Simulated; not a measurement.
## HfS2 (P-3m1): phonons and vibrational spectra

Aim: the vibrations of HfS2 (P-3m1), their spectra, and whether the structure is stable.

Program: an electronic-structure code. Level of theory: DFT PBEsol, scalar-relativistic, plane waves, PAW; PAW set soft_1. Results are calculated unless marked as measured.

**1. The structure**

It takes space group P-3m1 (No. 164, trigonal). Conventional cell: a = 3.640 Å, b = 3.640 Å, c = 6.056 Å, α = 90.00°, β = 90.00°, γ = 120.00°. Hf has 6 S at 2.54 Å nearest. Nearest to S lie 3 Hf at 2.54 Å. Farther neighbours and most contacts between anions are not listed.

**2. Relaxation**

The cell and atoms are relaxed, since residual forces and stress would shift the frequencies.

input.yaml reads:

```yaml
crystal:
  lattice:
    - [3.63966418, 0.0, 0.0]
    - [-1.81983209, 3.1520416411, 0.0]
    - [0.0, 0.0, 6.05556247]
  atoms:
    - { symbol: Hf, position: [0.0, 0.0, 0.0] }
    - { symbol: S, position: [0.66666667, 0.33333333, 0.76395205] }
    - { symbol: S, position: [0.33333333, 0.66666667, 0.23604795] }
kpoints:
  mp_grid: { grid: [9, 9, 4] }
hamiltonian:
  xc: pbesol
  pseudopotentials: { kind: paw, paw: { folder: soft_1 }, xc_functional: pbe }
scf:
  occupations: { method: gaussian, width: 0.02 }
output:
  forces: true
  stress: true
  eigenvalues: true
  write_density: true
  write_potential: true
  elf: true
  volumetric_format: npy
relax:
  adjacent_minimum: "off"
  f_tol: 0.005
  max_steps: 80
  cell: { stress_tol: 0.05 }
```

On the command line:

```console
$ dft run input.yaml --threads 4 --pin off --max-ram 15360MiB --backend cpu --events-out ev --progress --plain --runs-dir out
```

Numbers of over 12 decimals in the logs are rounded to 6 here.

Log:

```text
Engine: dft, aarch64-unknown-linux-gnu
Pseudopotentials: kind: paw
Pseudopotential: Hf, paw, valence charge 26, recommended cutoff 420 eV (normal), soft_1/Hf.paw
Pseudopotential: S, paw, valence charge 6, recommended cutoff 420 eV (normal), soft_1/S.paw
Functional definition: PBEsol
  exchange = pbesol_x
  correlation = pbesol_c
Crystal: 3 atoms, lattice volume = 69.472 Å³
Basis set: ecut = 420 eV, 1317 PW (Γ), exchange–correlation on 50×50×90 points (8 copies of the dense FFT grid, shifted against one another)
Bands: 23, of which v1, the nominal top of the filled ones, is band 19 counted from 1 (18 counted from 0)
Symmetry: 12 space group operations
Space group: P-3m1 (ITA 164), of the structure as read, at distance tolerance 4.1e-5 Å
k-points: 43 of 324
Non-local potential: Hf, projectors of the file, l = 0: 3, l = 1: 2, l = 2: 2, l = 3: 3
Non-local potential: S, projectors of the file, l = 0: 2, l = 1: 2, l = 2: 1
PAW form: soft (Blöchl's): semilocal exchange-correlation on the pseudo side does not see the compensation charge
PAW frozen core: Hf, regenerated for the run's functional, and the local potential with it (the file was generated under x = pbe(κ = 0.804, μ = 0.219515), c = pbe(β = 0.066725))
PAW frozen core: S, regenerated for the run's functional, and the local potential with it (the file was generated under x = pbe(κ = 0.804, μ = 0.219515), c = pbe(β = 0.066725))
PAW one-centre angular grid: Hf, 590 points (default); XC on 64 Gauss nodes
PAW one-centre angular grid: S, 110 points (default); XC on 64 Gauss nodes
Initial density: superposition of atomic densities (chi_scale 0.1, normalization cell, long waves kept (reshape's long-wave potential 0.09 eV rms))
Initial wavefunctions: pseudopotential atomic-orbital guess
Functional: x = pbesol(κ = 0.804, μ = 0.123457), c = pbesol(β = 0.046)
SCF iter   1: F=—  HF=-17374.970170 eV  |F-HF|=—  |Δ(HF+E_count)|=         —  Δρ=6.00e-2  dr2=7.44e0  ethr=3.10e-3  ⟨swp⟩=6.2  Hψ=4674  notcnv=0
preconditioner: auto → Resta (q_TF=auto, 2.467 Å⁻¹)  ε∞=4.9  [insulator: Δε(μ)=0.547 eV  Ē_g=12.306 eV  σ=0.020 eV  W_gap=1.00  n_scr=22 (ndim 8)  ℏωp=24.4 eV  f_vac=0.057  D(μ)=0.00/eV (n_scr^D=0)  ε∞_Penn≈4.9]
SCF iter   2: F=—  HF=-17373.534391 eV  |F-HF|=—  |Δ(HF+E_count)|=    1.44e0  Δρ=2.25e-2  dr2=5.84e-1  ethr=3.10e-3  ⟨swp⟩=3.3  Hψ=2475  notcnv=0
SCF iter   3: F=—  HF=-17373.363125 eV  |F-HF|=—  |Δ(HF+E_count)|=   1.71e-1  Δρ=1.13e-2  dr2=1.30e-1  ethr=1.54e-3  ⟨swp⟩=2.0  Hψ=1804  notcnv=0
SCF iter   4: F=—  HF=-17373.334448 eV  |F-HF|=—  |Δ(HF+E_count)|=   2.87e-2  Δρ=5.25e-3  dr2=2.11e-2  ethr=3.43e-4  ⟨swp⟩=2.6  Hψ=2014  notcnv=0
SCF iter   5: F=—  HF=-17373.334055 eV  |F-HF|=—  |Δ(HF+E_count)|=   3.92e-4  Δρ=1.77e-3  dr2=2.62e-3  ethr=5.55e-5  ⟨swp⟩=2.0  Hψ=1790  notcnv=0
SCF iter   6: F=—  HF=-17373.335191 eV  |F-HF|=—  |Δ(HF+E_count)|=   1.14e-3  Δρ=4.38e-4  dr2=1.97e-4  ethr=6.89e-6  ⟨swp⟩=2.0  Hψ=1805  notcnv=0
SCF iter   7: F=—  HF=-17373.335474 eV  |F-HF|=—  |Δ(HF+E_count)|=   2.83e-4  Δρ=1.12e-4  dr2=1.89e-5  ethr=5.19e-7  ⟨swp⟩=2.0  Hψ=1830  notcnv=0
SCF iter   8: F=—  HF=-17373.335508 eV  |F-HF|=—  |Δ(HF+E_count)|=   3.46e-5  Δρ=2.81e-5  dr2=6.24e-7  ethr=4.98e-8  ⟨swp⟩=2.0  Hψ=1633  notcnv=0
SCF iter   9: F=-17373.335510 eV  HF=-17373.335510 eV  |F-HF|=1.10e-7  |Δ(HF+E_count)|=   1.24e-6  Δρ=8.29e-6  dr2=6.49e-8  ethr=2.63e-10  ⟨swp⟩=13.2  Hψ=8835  notcnv=0
SCF 1 converged in 9 iterations: F = -17373.335510 eV  dr2 = 6.49e-8
  Residual-converged pass: ⟨swp⟩=1.0  Hψ=1161  notcnv=0  max |occ|·‖R‖ = 7.0e-9 eV (tolerance 1.0e-8 eV)  dr2=6.49e-8  dr2_onsite=1.20e-8  max |Δocc| = 0.0e0
  greatest PAW one-centre occupation: 0.998 electrons in one spin orbital (limit 2), on the Hf atom at site 0 (counted from 0), in its partial waves of l = 0
relax step   1: F+E_penalty+E_count = -17373.33550972 eV  Δ(F+E_penalty+E_count) = +0.000e0 eV  max|allowed force component| = 1.127e-2 eV/Å  Δτ_max = 0.0000 Å  P = -1.472 GPa  Ω = 69.472 Å³  (9 SCF iters, dr2 threshold 1.00e-7 eV, accepted)
Crystal: 3 atoms, lattice volume = 65.615 Å³
Basis set: ecut = 420 eV, 1287 PW (Γ), exchange–correlation on 50×50×90 points (8 copies of the dense FFT grid, shifted against one another)
Initial density: handed on by an earlier stage of this run
Initial wavefunctions: those handed on with the density
iter 1 solved again at ethr=3.16e-4 eV; its pass at ethr=3.10e-3 eV (dr2=1.20e-1 eV) is discarded
SCF iter   1: F=—  HF=-17373.362090 eV  |F-HF|=—  |Δ(HF+E_count)|=         —  Δρ=6.76e-3  dr2=1.26e-1  ethr=3.16e-4  ⟨swp⟩=1.4  Hψ=6041  notcnv=0
preconditioner: auto → Resta (q_TF=auto, 2.491 Å⁻¹)  ε∞=5.6  [insulator: Δε(μ)=0.666 eV  Ē_g=11.730 eV  σ=0.020 eV  W_gap=1.00  n_scr=22 (ndim 8)  ℏωp=25.1 eV  f_vac=0.058  D(μ)=0.00/eV (n_scr^D=0)  ε∞_Penn≈5.6]
SCF iter   2: F=—  HF=-17373.337840 eV  |F-HF|=—  |Δ(HF+E_count)|=   2.42e-2  Δρ=2.64e-3  dr2=1.20e-2  ethr=3.16e-4  ⟨swp⟩=2.6  Hψ=1450  notcnv=0
SCF iter   3: F=—  HF=-17373.334912 eV  |F-HF|=—  |Δ(HF+E_count)|=   2.93e-3  Δρ=1.10e-3  dr2=2.06e-3  ethr=3.16e-5  ⟨swp⟩=2.0  Hψ=1776  notcnv=0
SCF iter   4: F=—  HF=-17373.334431 eV  |F-HF|=—  |Δ(HF+E_count)|=   4.80e-4  Δρ=6.91e-4  dr2=4.87e-4  ethr=5.43e-6  ⟨swp⟩=2.0  Hψ=1777  notcnv=0
SCF iter   5: F=—  HF=-17373.334364 eV  |F-HF|=—  |Δ(HF+E_count)|=   6.75e-5  Δρ=2.64e-4  dr2=6.15e-5  ethr=1.28e-6  ⟨swp⟩=2.0  Hψ=1630  notcnv=0
SCF iter   6: F=—  HF=-17373.334397 eV  |F-HF|=—  |Δ(HF+E_count)|=   3.38e-5  Δρ=6.81e-5  dr2=2.87e-6  ethr=1.62e-7  ⟨swp⟩=2.0  Hψ=1395  notcnv=0
SCF iter   7: F=—  HF=-17373.334402 eV  |F-HF|=—  |Δ(HF+E_count)|=   4.74e-6  Δρ=1.28e-5  dr2=1.78e-7  ethr=7.89e-10  ⟨swp⟩=9.9  Hψ=8831  notcnv=0
SCF iter   8: F=-17373.334402 eV  HF=-17373.334402 eV  |F-HF|=1.09e-8  |Δ(HF+E_count)|=   2.60e-7  Δρ=3.35e-6  dr2=1.12e-8  ethr=4.68e-10  ⟨swp⟩=11.2  Hψ=8372  notcnv=0
SCF 2 converged in 8 iterations: F = -17373.334402 eV  dr2 = 1.12e-8
  Residual-converged pass: ⟨swp⟩=1.0  Hψ=1162  notcnv=0  max |occ|·‖R‖ = 7.0e-9 eV (tolerance 1.0e-8 eV)  dr2=1.12e-8  dr2_onsite=2.71e-8  max |Δocc| = 2.9e-157
relax step   2: F+E_penalty+E_count = -17373.33440232 eV  Δ(F+E_penalty+E_count) = +1.107e-3 eV  max|allowed force component| = 1.771e-1 eV/Å  Δτ_max = 0.0635 Å  P = +0.532 GPa  Ω = 65.615 Å³  energy of the carried Pulay correction = +8.914e-4 eV  (8 SCF iters, dr2 threshold 3.00e-7 eV, rejected (line search))
Crystal: 3 atoms, lattice volume = 67.233 Å³
Basis set: ecut = 420 eV, 1293 PW (Γ), exchange–correlation on 50×50×90 points (8 copies of the dense FFT grid, shifted against one another)
[...]
SCF iter   3: F=—  HF=-17373.348099 eV  |F-HF|=—  |Δ(HF+E_count)|=   6.53e-4  Δρ=5.53e-4  dr2=4.86e-4  ethr=7.49e-6  ⟨swp⟩=2.0  Hψ=1595  notcnv=0
SCF iter   4: F=—  HF=-17373.347990 eV  |F-HF|=—  |Δ(HF+E_count)|=   1.09e-4  Δρ=3.40e-4  dr2=1.22e-4  ethr=1.28e-6  ⟨swp⟩=2.0  Hψ=1668  notcnv=0
SCF iter   5: F=—  HF=-17373.347975 eV  |F-HF|=—  |Δ(HF+E_count)|=   1.46e-5  Δρ=1.22e-4  dr2=1.32e-5  ethr=3.22e-7  ⟨swp⟩=2.0  Hψ=1625  notcnv=0
SCF iter   6: F=—  HF=-17373.347983 eV  |F-HF|=—  |Δ(HF+E_count)|=   8.13e-6  Δρ=3.37e-5  dr2=7.40e-7  ethr=3.48e-8  ⟨swp⟩=2.0  Hψ=1414  notcnv=0
SCF iter   7: F=—  HF=-17373.347986 eV  |F-HF|=—  |Δ(HF+E_count)|=   2.13e-6  Δρ=5.55e-6  dr2=3.91e-8  ethr=1.95e-9  ⟨swp⟩=2.0  Hψ=1634  notcnv=0
SCF iter   8: F=—  HF=-17373.347986 eV  |F-HF|=—  |Δ(HF+E_count)|=   6.37e-8  Δρ=1.72e-6  dr2=3.04e-9  ethr=1.03e-10  ⟨swp⟩=2.3  Hψ=1935  notcnv=0
SCF iter   9: F=—  HF=-17373.347986 eV  |F-HF|=—  |Δ(HF+E_count)|=   4.78e-9  Δρ=5.85e-7  dr2=3.24e-10  ethr=8.01e-12  ⟨swp⟩=2.0  Hψ=1799  notcnv=0
SCF iter  10: F=-17373.347986 eV  HF=-17373.347986 eV  |F-HF|=2.55e-11  |Δ(HF+E_count)|=  6.91e-10  Δρ=1.51e-7  dr2=2.13e-11  ethr=1.00e-12  ⟨swp⟩=5.9  Hψ=5667  notcnv=0
SCF 3 converged in 10 iterations: F = -17373.347986 eV  dr2 = 2.13e-11
relax step   3: F+E_penalty+E_count = -17373.34798557 eV  Δ(F+E_penalty+E_count) = -1.248e-2 eV  max|allowed force component| = 1.438e-2 eV/Å  Δτ_max = 0.0297 Å  P = -0.022 GPa  Ω = 67.233 Å³  energy of the carried Pulay correction = +5.111e-4 eV  (10 SCF iters, accepted)
[...]
relax step   4: F+E_penalty+E_count = -17373.34831380 eV  Δ(F+E_penalty+E_count) = -3.282e-4 eV  max|allowed force component| = 1.874e-3 eV/Å  Δτ_max = 0.0081 Å  P = -0.015 GPa  Ω = 66.881 Å³  energy of the carried Pulay correction = +5.931e-4 eV  (7 SCF iters, dr2 threshold 1.29e-8 eV, accepted)
[...]
relax step   5: F+E_penalty+E_count = -17373.34852553 eV  Δ(F+E_penalty+E_count) = -2.117e-4 eV  max|allowed force component| = 5.496e-3 eV/Å  Δτ_max = 0.0080 Å  P = +0.001 GPa  Ω = 66.519 Å³  energy of the carried Pulay correction = +6.778e-4 eV  (6 SCF iters, dr2 threshold 3.18e-8 eV, accepted)
[...]
relax step   6: F+E_penalty+E_count = -17373.34853710 eV  Δ(F+E_penalty+E_count) = -1.156e-5 eV  max|allowed force component| = 1.629e-3 eV/Å  Δτ_max = 0.0002 Å  P = -0.001 GPa  Ω = 66.507 Å³  energy of the carried Pulay correction = +6.807e-4 eV  (5 SCF iters, dr2 threshold 1.89e-9 eV, accepted)
Basis set: ecut = 420 eV, 1291 PW (Γ), exchange–correlation on 50×50×80 points (8 copies of the dense FFT grid, shifted against one another)
Initial wavefunctions: pseudopotential atomic-orbital guess (no wavefunctions were taken with the density)
iter 1 solved again at ethr=1.01e-6 eV; its pass at ethr=3.10e-3 eV (dr2=3.83e-4 eV) is discarded
SCF iter   1: F=—  HF=-17373.347924 eV  |F-HF|=—  |Δ(HF+E_count)|=         —  Δρ=4.13e-5  dr2=1.87e-7  ethr=1.01e-6  ⟨swp⟩=3.4  Hψ=7619  notcnv=0
eigensolver tolerance schedule: the retry pair's looser diagonalisation over-reported the residual by 2044.84 of it (diagonalisation noise at 1.99 of the residual, at the tolerance the schedule requests for it); recorded, not acted on — ethr = c·dr2/N_el stays at c = 1.0e-1
preconditioner: auto → Resta (q_TF=auto, 2.485 Å⁻¹)  ε∞=5.5  [insulator: Δε(μ)=0.962 eV  Ē_g=11.696 eV  σ=0.020 eV  W_gap=1.00  n_scr=22 (ndim 8)  ℏωp=24.9 eV  f_vac=0.070  D(μ)=0.00/eV (n_scr^D=0)  ε∞_Penn≈5.5]
SCF iter   2: F=—  HF=-17373.347930 eV  |F-HF|=—  |Δ(HF+E_count)|=   5.92e-6  Δρ=3.26e-5  dr2=3.48e-7  ethr=4.93e-10  ⟨swp⟩=3.5  Hψ=2613  notcnv=0
SCF iter   3: F=—  HF=-17373.347930 eV  |F-HF|=—  |Δ(HF+E_count)|=   2.52e-8  Δρ=1.59e-5  dr2=5.05e-8  ethr=4.93e-10  ⟨swp⟩=2.0  Hψ=1749  notcnv=0
SCF iter   4: F=—  HF=-17373.347930 eV  |F-HF|=—  |Δ(HF+E_count)|=   2.59e-8  Δρ=4.77e-6  dr2=7.71e-9  ethr=1.33e-10  ⟨swp⟩=2.2  Hψ=1566  notcnv=0
SCF iter   5: F=—  HF=-17373.347930 eV  |F-HF|=—  |Δ(HF+E_count)|=   2.28e-9  Δρ=9.57e-7  dr2=3.07e-10  ethr=2.03e-11  ⟨swp⟩=2.1  Hψ=1722  notcnv=0
SCF iter   6: F=—  HF=-17373.347930 eV  |F-HF|=—  |Δ(HF+E_count)|=  3.09e-10  Δρ=3.64e-7  dr2=8.97e-11  ethr=1.00e-12  ⟨swp⟩=2.4  Hψ=1843  notcnv=0
SCF iter   7: F=-17373.347930 eV  HF=-17373.347930 eV  |F-HF|=7.28e-12  |Δ(HF+E_count)|=  7.28e-12  Δρ=1.34e-7  dr2=1.78e-11  ethr=1.00e-12  ⟨swp⟩=7.0  Hψ=5116  notcnv=0
SCF 7 converged in 7 iterations: F = -17373.347930 eV  dr2 = 1.78e-11
relax step   7: F+E_penalty+E_count = -17373.34793034 eV  Δ(F+E_penalty+E_count) = +6.068e-4 eV  max|allowed force component| = 1.154e-3 eV/Å  Δτ_max = 0.0000 Å  P = -0.006 GPa  Ω = 66.507 Å³  stress off target by 1.63e-2 GPa  SCF on the basis re-selected at this cell (its energy is not comparable with the rows above)  (7 SCF iters)
basis re-selected at this cell: Δ(F+E_penalty+E_count) = +6.068e-4 eV, ΔP = -0.005 GPa vs the last step (what re-selecting the basis moved, of the pressure what is left beyond the Pulay correction that the steps carried, after the strain that the cell walked since its last selection, with what the two solves' SCF thresholds leave and, on support functions, any second-order correction that the steps lacked; it is no measure of the basis error at this ecutwfc). The dense FFT grid was sized anew with the basis: this SCF ran on 25×25×40 points, the steps before it on 25×25×45, so part of this shift can come from that change (see relax.cell in the input reference). [rest of the remark cut]
SCF converged after 7 iterations
Free energy (F): -17373.347930 eV
Harris-Foulkes:  -17373.347930 eV  (|F-HF|=7.28e-12)
Internal energy: -17373.347930 eV  (E = F + TS)
E sigma→0 (E₀):  -17373.347930 eV
Fermi energy:    8.916514 eV
--- Per-component energies (eV) ---
  E_band       = -229.923053
  E_kinetic    = 616.975242
  E_local      = -9560.248566  (includes V_loc(G=0)·N_el)
  E_nonlocal   = 137.265427
  E_hartree    = 4538.711616
  E_xc         = -440.155765
  E_vxc        = -419.156314  (∫ρ·V_xc dr)
  E_paw        = -8761.493241  (= ΣΔE_a)
  E_vpaw       = -82.182085  (= ΣTr[D̂ρ^β])
  E_aug_tail   = 0.000090  (compensation charges beyond the density's cutoff)
  E_ewald      = -3905.777689
  E_core_change = 1.374955  (= ΣΔE_core)
  E_smearing   = -0.000000  (= −TS)
  E_closure    = -0.000000  (closes the sum)
  Σ components = -17373.347930   (vs F -17373.347930, Δ=0.00e0)
--- Forces (eV/Å), atoms counted from 1 ---
  atom   1  Hf     0.00000000     0.00000000     0.00000000
  atom   2  S     -0.00000000    -0.00000000     0.00115351
  atom   3  S      0.00000000     0.00000000    -0.00115351
  max |Σ_I F_I| component: 1.05e-30 eV/Å
--- Stress (GPa, compression-positive) ---
       -0.000394       0.000000      -0.000000
        0.000000      -0.000394      -0.000000
       -0.000000      -0.000000      -0.016325
  P = ⅓ Tr σ = -0.0057 GPa (-0.057 kbar)
--- Band table (eV; the first three rows and the last of 43) ---
  k-point 0: bands = [... 15 lower, 5.6612, 8.3993, 8.4360, 8.4360, 10.3765, 10.3765, 10.9325, 13.8795]
  k-point 1: bands = [... 15 lower, 5.6785, 7.5171, 8.3748, 8.3748, 10.3570, 10.3570, 11.1732, 14.0788]
  k-point 2: bands = [... 15 lower, 5.6963, 6.5658, 8.3147, 8.3147, 10.3373, 10.3373, 11.2807, 14.2905]
  k-point 42: bands = [... 15 lower, 4.6458, 6.2053, 6.5637, 6.5637, 11.2232, 11.7415, 11.7415, 14.7380]
--- Relaxed structure (6 steps of the walk, 5 accepted, 1 SCFs on fresh bases) ---
  F+E_penalty+E_count = -17373.34793034 eV   max|allowed force component| = 1.154e-3 eV/Å   (the final SCF, on the basis selected at the relaxed cell)
  cell:  # Å, volume = 66.5068 Å³
    - [3.593012, 0, -8.209274953067377e-18]
    - [-1.796506, 3.111639, 4.104637476533684e-18]
    - [-1.365834177368998e-17, 0, 5.948647]
  atoms:
    - { symbol: Hf, position: [0, 0, 0] }
    - { symbol: S, position: [0.666667, 0.333333, 0.756358] }
    - { symbol: S, position: [0.333333, 0.666667, 0.243642] }
```

The job ended after 11 s (4 threads of Arm Neoverse V1, shared host; peak memory 0.41 GiB; 38 s of CPU time).

Relaxation path:

```tsv
step	energy less that of the first step (eV)	largest force component (eV/Å)	pressure (GPa)	volume (Å³)
1	0.0000	0.0113	-1.47	69.47
2	0.0011	0.1771	0.53	65.61
3	-0.0125	0.0144	-0.02	67.23
4	-0.0128	0.0019	-0.02	66.88
5	-0.0130	0.0055	0.00	66.52
6	-0.0130	0.0016	0.00	66.51
7*	-0.0124	0.0012	-0.01	66.51
```

Relaxation steps marked * repeat the geometry before them on a plane-wave basis chosen anew for their cell, so energy and pressure can jump there. Relaxation step 2 was tried and not accepted.

Forces are held to the 12 operations that the run works with; a distortion that breaks them can't arise in this run.

```tsv
conventional cell, symmetrised	before	after	change
a (Å)	3.640	3.593	-1.3 %
b (Å)	3.640	3.593	-1.3 %
c (Å)	6.056	5.949	-1.8 %
volume (Å³/atom)	23.16	22.17	-4.3 %
```

The atoms that moved most (Å, as changes of fractional coordinates times the final cell):

```tsv
atom	dx	dy	dz	length
S2	0.000	0.000	-0.045	0.045
S3	0.000	0.000	0.045	0.045
```

Final coordinates:

```cif
data_structure
_symmetry_space_group_name_H-M 'P 1'
_symmetry_Int_Tables_number 1
_cell_length_a 3.5930
_cell_length_b 3.5930
_cell_length_c 5.9486
_cell_angle_alpha 90.000
_cell_angle_beta 90.000
_cell_angle_gamma 120.000
_cell_volume 66.51
loop_
_atom_site_label
_atom_site_type_symbol
_atom_site_fract_x
_atom_site_fract_y
_atom_site_fract_z
_atom_site_occupancy
Hf1 Hf 0.00000 0.00000 0.00000 1
S2 S 0.66667 0.33333 0.75636 1
S3 S 0.33333 0.66667 0.24364 1
```

This step gave:

| Item | Value |
| --- | --- |
| pressure | -0.005704 GPa |
| gap on the k-mesh | 0.9615 eV |
| volume per atom | 22.17 Å³ |
| direct gap on mesh | 1.822 eV |

ELF in the ac plane at fractional y = 0.333, with atoms of S within 0.2 Å of it. It is the smooth field of the valence electrons, not physical close to the nuclei.

Values, 23 rows by 14 columns, each cell a mean:
```
0.10 0.11 0.13 0.12 0.10 0.14 0.30 0.54 0.64 0.66 0.65 0.58 0.41 0.21
0.16 0.09 0.08 0.09 0.12 0.28 0.53 0.72 0.76 0.76 0.76 0.74 0.64 0.41
0.31 0.12 0.07 0.09 0.22 0.49 0.73 0.81 0.78 0.73 0.75 0.80 0.78 0.64
0.53 0.23 0.10 0.15 0.41 0.70 0.83 0.79 0.55 0.33 0.43 0.72 0.83 0.79
0.65 0.33 0.14 0.21 0.53 0.78 0.85 0.68 0.24 0.03 0.09 0.52 0.82 0.83
0.67 0.35 0.14 0.21 0.56 0.79 0.85 0.66 0.19 0.01 0.05 0.48 0.81 0.84
0.64 0.30 0.11 0.17 0.51 0.77 0.86 0.79 0.51 0.28 0.37 0.70 0.85 0.83
0.54 0.21 0.07 0.11 0.41 0.70 0.84 0.88 0.85 0.81 0.83 0.88 0.87 0.80
0.37 0.12 0.04 0.06 0.26 0.57 0.78 0.87 0.90 0.91 0.91 0.89 0.83 0.70
0.15 0.05 0.02 0.03 0.10 0.30 0.58 0.78 0.85 0.87 0.86 0.81 0.69 0.45
0.04 0.02 0.02 0.02 0.03 0.07 0.18 0.42 0.58 0.64 0.62 0.49 0.29 0.12
0.04 0.07 0.09 0.08 0.05 0.03 0.04 0.10 0.18 0.24 0.21 0.13 0.06 0.03
0.14 0.26 0.33 0.30 0.18 0.08 0.04 0.02 0.03 0.04 0.04 0.03 0.03 0.05
0.42 0.57 0.64 0.62 0.48 0.29 0.12 0.03 0.01 0.01 0.01 0.02 0.07 0.18
0.61 0.72 0.77 0.75 0.66 0.48 0.24 0.07 0.02 0.01 0.02 0.05 0.14 0.35
0.70 0.79 0.82 0.81 0.74 0.59 0.35 0.11 0.04 0.02 0.03 0.07 0.22 0.47
0.74 0.82 0.84 0.83 0.78 0.65 0.42 0.15 0.05 0.03 0.04 0.10 0.28 0.54
0.73 0.80 0.83 0.82 0.76 0.65 0.44 0.17 0.07 0.04 0.05 0.12 0.31 0.55
0.65 0.71 0.73 0.72 0.67 0.57 0.39 0.17 0.08 0.05 0.06 0.13 0.28 0.48
0.43 0.47 0.49 0.48 0.45 0.38 0.27 0.14 0.09 0.07 0.07 0.12 0.21 0.33
0.20 0.23 0.25 0.24 0.21 0.18 0.15 0.12 0.11 0.11 0.11 0.12 0.14 0.17
0.12 0.16 0.19 0.18 0.13 0.11 0.11 0.15 0.19 0.22 0.21 0.16 0.13 0.10
0.10 0.14 0.18 0.16 0.11 0.09 0.14 0.27 0.38 0.42 0.41 0.31 0.19 0.11
```
Columns run along a (3.6 Å), rows up along c (5.9 Å). Atoms in or near the plane, at fractional coordinates: S at (0.67, 0.76).

Valence density in the ac plane at fractional y = 0.333, with atoms of S within 0.2 Å of it. It is the smooth field of the valence electrons, not physical close to the nuclei.

Values in e/Å³, 23 rows by 14 columns, each cell a mean:
```
0.3 0.3 0.4 0.3 0.3 0.2 0.2 0.3 0.3 0.3 0.3 0.3 0.3 0.2
0.3 0.2 0.2 0.2 0.2 0.3 0.4 0.5 0.6 0.6 0.6 0.5 0.4 0.3
0.3 0.2 0.2 0.2 0.2 0.3 0.5 0.8 0.9 1.0 1.0 0.8 0.6 0.4
0.3 0.2 0.1 0.2 0.2 0.4 0.7 1.0 1.1 1.0 1.0 1.1 0.9 0.5
0.3 0.2 0.1 0.1 0.2 0.4 0.8 1.1 0.8 0.4 0.6 1.1 1.0 0.6
0.3 0.1 0.1 0.1 0.2 0.4 0.8 1.1 0.7 0.3 0.5 1.0 1.0 0.6
0.2 0.1 0.1 0.1 0.2 0.3 0.6 1.0 1.0 0.8 0.9 1.1 0.8 0.5
0.1 0.1 0.1 0.1 0.1 0.2 0.4 0.8 1.0 1.1 1.1 0.9 0.6 0.3
0.1 0.0 0.0 0.0 0.1 0.1 0.2 0.5 0.6 0.7 0.7 0.5 0.3 0.2
0.1 0.0 0.0 0.0 0.0 0.1 0.1 0.2 0.3 0.3 0.3 0.3 0.2 0.1
0.0 0.0 0.0 0.0 0.0 0.0 0.1 0.1 0.1 0.1 0.1 0.1 0.1 0.0
0.0 0.0 0.0 0.0 0.0 0.0 0.0 0.0 0.1 0.1 0.1 0.0 0.0 0.0
0.0 0.1 0.1 0.1 0.1 0.0 0.0 0.0 0.0 0.0 0.0 0.0 0.0 0.0
0.1 0.1 0.1 0.1 0.1 0.1 0.0 0.0 0.0 0.0 0.0 0.0 0.0 0.1
0.2 0.2 0.2 0.2 0.2 0.1 0.1 0.0 0.0 0.0 0.0 0.0 0.1 0.1
0.2 0.3 0.3 0.3 0.3 0.2 0.1 0.1 0.0 0.0 0.0 0.0 0.1 0.1
0.3 0.4 0.5 0.4 0.3 0.2 0.1 0.1 0.0 0.0 0.0 0.1 0.1 0.2
0.3 0.5 0.5 0.5 0.4 0.3 0.2 0.1 0.1 0.0 0.1 0.1 0.1 0.2
0.3 0.4 0.5 0.5 0.4 0.3 0.2 0.1 0.1 0.1 0.1 0.1 0.1 0.2
0.3 0.4 0.5 0.4 0.3 0.2 0.2 0.1 0.1 0.1 0.1 0.1 0.1 0.2
0.3 0.4 0.5 0.4 0.3 0.2 0.1 0.1 0.1 0.1 0.1 0.1 0.1 0.2
0.3 0.4 0.5 0.4 0.3 0.2 0.2 0.1 0.1 0.1 0.1 0.1 0.1 0.2
0.3 0.4 0.4 0.4 0.3 0.2 0.2 0.2 0.2 0.2 0.2 0.2 0.2 0.2
```
Columns run along a (3.6 Å), rows up along c (5.9 Å). Atoms in or near the plane, at fractional coordinates: S at (0.67, 0.76).

[end of part 1 of 2]

[Logs are printed without paths, hosts, clocks, repeated set-up lines and the standing remarks that a program may print on its own settings, such as how far it seeks lower states.]

[Hosts, paths, dates, database ids (printed as entryN), source tags and the programs' standing remarks are cut or masked in the printed files.]
